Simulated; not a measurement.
# Magnetic state of EuCu2Ge2 from several starts, part 2 of 2

Wanted: the moments of EuCu2Ge2 and the energy of each order that was tried.

Plane-wave spin-polarised DFT; first run at PBEsol with U = 6 eV on Eu f; each input names its own settings.

So far. Step 2 (Run 1 (ferro +)): The run ends ferromagnetic, with moments up to 6.88 μB. Step 3 (Start 2: antiferro q=(0,0,1/2) +−): The run ends antiferromagnetic, with moments up to 6.88 μB, 0.380 meV an atom below the first run in free energy.

**4. Run 3 (antiferro q=(0,1/2,0) +−)**

Level of this step: PBEsol with U = 6 eV on Eu f; plane-wave spin-polarised DFT, collinear, default PAW files, self-consistent single point.

A self-consistent run from these starting moments shows which magnetic state they lead to.

The cell is doubled to 10 atoms to hold this order.

This run holds the same structure in another cell (b 5.880 → 11.760 Å, c 11.760 → 5.880 Å).

File input.yaml:

```yaml
crystal:
  lattice:
    - [-2.0836735606, 2.0836735606, 5.0880753189]
    - [4.1673471212, -4.1673471212, 10.1761506378]
    - [2.0836735606, 2.0836735606, -5.0880753189]
  atoms:
    - { symbol: Eu, position: [0.0, 0.0, 0.0], spin: 7.0 }
    - { symbol: Eu, position: [0.0, 0.5, 0.0], spin: -7.0 }
    - { symbol: Cu, position: [0.25, 0.375, 0.5] }
    - { symbol: Cu, position: [0.25, 0.875, 0.5] }
    - { symbol: Cu, position: [0.75, 0.125, 0.5] }
    - { symbol: Cu, position: [0.75, 0.625, 0.5] }
    - { symbol: Ge, position: [0.62407861, 0.312039305, 0.0] }
    - { symbol: Ge, position: [0.62407861, 0.812039305, 0.0] }
    - { symbol: Ge, position: [0.37592139, 0.187960695, 0.0] }
    - { symbol: Ge, position: [0.37592139, 0.687960695, 0.0] }
magnetization:
  spin_polarized: true
kpoints:
  mp_grid: { grid: [14, 7, 14] }
hamiltonian:
  xc: pbesol
  hubbard:
    sites: [{ species: Eu, l: f, u_eff: 6.0 }]
    projectors: ortho-atomic
scf:
  occupations: { method: fermi_dirac, width: 0.1 }
  lower_state_search: "off"
checkpoint:
  write: ground.run
  compress: false
  write_wavefunctions: false
  write_every: 100000
```

Run with:

```sh
$ dft run input.yaml --threads 4 --pin off --max-ram 8192MiB --backend cpu --events-out ev --progress --plain --runs-dir out
```

Numbers of over 12 decimals in the logs are rounded to 6 here.

The log of the run:

```text
[...]
Crystal: 10 atoms, lattice volume = 176.727 Å³
Basis set: ecut = 420 eV, 3409 PW (Γ)
Bands: 108, of which v1, the nominal top of the filled ones, is band 83 counted from 1 (82 counted from 0)
Symmetry: 4 space group operations
[...]
k-points: 372 of 1372
[...]
Starting moments: Σ|m| = 14 μB on 2 of 10 sites
[...]
Free energy (F): -60701.867260 eV
[...]
Internal energy: -60701.758869 eV  (E = F + TS)
E sigma→0 (E₀):  -60701.813064 eV
Entropy (-TS):   -0.108391 eV (-10.839 meV/atom)
Fermi energy:    13.253137 eV
[...]
Occupation matrices written to <dir>
[key lines of the parts left out:]
SCF converged after 20 iterations
Magnetization: 0.0000 μB (83.0000 up, 83.0000 down)
```

Wall time 4 min (4 threads of Arm Neoverse V2, shared host); peak memory 7.5 GiB.

Site moment by atom:

```
atom  site moment (μB)
 Eu1              6.88
 Eu2             -6.88
 Cu3              0.00
 Cu4              0.00
 Cu5              0.00
 Cu6              0.00
 Ge7              0.00
 Ge8              0.00
 Ge9              0.00
Ge10              0.00
```

The run ends antiferromagnetic, with moments up to 6.88 μB, 0.406 meV an atom below the first run in free energy.

**5. Order 4, typed as antiferro q=(1/2,1/2,1/2) +−**

This order needs a doubled cell of 10 atoms.

This run holds the same structure in another cell (a 5.880 → 11.760 Å, b 11.760 → 10.176 Å, c 5.880 → 4.167 Å, α 138.5 → 90.0°, β 138.5 → 69.2°, γ 60.2 → 30.1°).

input.yaml, the sections that differ from step 4:

```yaml
crystal:
  lattice:
    - [-4.1673471212, 4.1673471212, 10.1761506378]
    - [0.0, 0.0, 10.1761506378]
    - [0.0, 4.1673471212, 0.0]
  atoms:
    - { symbol: Eu, position: [0.0, 0.0, 0.0], spin: 7.0 }
    - { symbol: Eu, position: [0.5, 0.0, 0.0], spin: -7.0 }
    - { symbol: Cu, position: [0.5, 0.75, 0.5] }
    - { symbol: Cu, position: [0.0, 0.75, 0.5] }
    - { symbol: Cu, position: [0.0, 0.25, 0.5] }
    - { symbol: Cu, position: [0.5, 0.25, 0.5] }
    - { symbol: Ge, position: [0.0, 0.62407861, 0.0] }
    - { symbol: Ge, position: [0.5, 0.62407861, 0.0] }
    - { symbol: Ge, position: [0.0, 0.37592139, 0.0] }
    - { symbol: Ge, position: [0.5, 0.37592139, 0.0] }
kpoints:
  mp_grid: { grid: [7, 14, 14] }
# magnetization, hamiltonian, scf, checkpoint: as in step 4
```

The log of the run:

```text
[...]
Free energy (F): -60701.865842 eV
[...]
Internal energy: -60701.756287 eV  (E = F + TS)
E sigma→0 (E₀):  -60701.811065 eV
Entropy (-TS):   -0.109555 eV (-10.956 meV/atom)
Fermi energy:    13.248904 eV
[...]
Occupation matrices written to <dir>
[key lines of the parts left out:]
SCF converged after 18 iterations
Magnetization: 0.0000 μB (83.0000 up, 83.0000 down)
```

Wall time 87 s (4 threads); peak memory 3.8 GiB; 5.8 min of CPU time.

The run ends antiferromagnetic, with moments up to 6.88 μB, 0.264 meV an atom below the first run in free energy.

**6. The states side by side**

Lowest of the starts tried; no proof of the ground state. Ranking, by row:

```
                 typed order        final state  order kept  energy over the lowest (meV an atom)  energy (meV a magnetic atom)  largest moment (μB)  net moment (μB a cell)  atoms
    antiferro q=(0,1/2,0) +-  antiferromagnetic         yes                                     0                             0                6.881                       0     10
    antiferro q=(0,0,1/2) +-  antiferromagnetic         yes                                 0.025                         0.127                6.878                       0     10
antiferro q=(1/2,1/2,1/2) +-  antiferromagnetic         yes                                 0.142                         0.709                6.878                       0     10
                     ferro +      ferromagnetic         yes                                 0.406                         2.028                6.878                   7.012      5
```

**7. Results**

| Property | Result |
| --- | --- |
| lowest state found | antiferromagnetic (typed antiferro q=(0,1/2,0) +−) |
| largest site moment in that state | 6.88 μB |
| net moment a cell in that state | 0 μB |
| next state | antiferromagnetic, 0.127 meV a magnetic atom higher |

What this shows: Of the runs that finished, the antiferromagnetic state from the start «antiferro q=(0,1/2,0) +−» lies lowest, with moments up to 6.88 μB, 0.13 meV a magnetic atom below the next, another antiferromagnetic state. The two lowest states lie so close that the mesh, the functional or spin–orbit coupling could swap them. The moments on Eu change by no more than 1 % between the orders, so they keep their size. These are free energies at a smearing of 0.1 eV; extrapolated to zero width the step to the next state is 0.153 meV a magnetic atom.

To bear in mind: Only free energies at a smearing of 0.1 eV are compared; with states at the Fermi level the differences shift at zero width. Only 4 distinct end states were reached, which is no proof of the ground state: further patterns and wavevectors are not in the ranking. The cell is a computed entry of a database, at its computed volume; whether it is the phase that this substance takes at low temperature was not checked, so the results belong to this structure alone. The program's own search for lower states was off in the run that this rests on. The 4f shell is half filled, so it carries no orbital moment to first order.

[Logs and program files are shortened in this print: banners, set-up blocks, solver, clock and traceback lines can be left out without a mark of their own.]

[Logs are printed without paths, hosts, clocks, repeated set-up lines and the standing remarks that a program may print on its own settings, such as how far it seeks lower states.]

[Hosts, paths, dates, database ids (printed as entryN), source tags and the programs' standing remarks are cut or masked in the printed files.]

[Where a cell is said to come from a database of computed structures, the database is the Materials Project.]
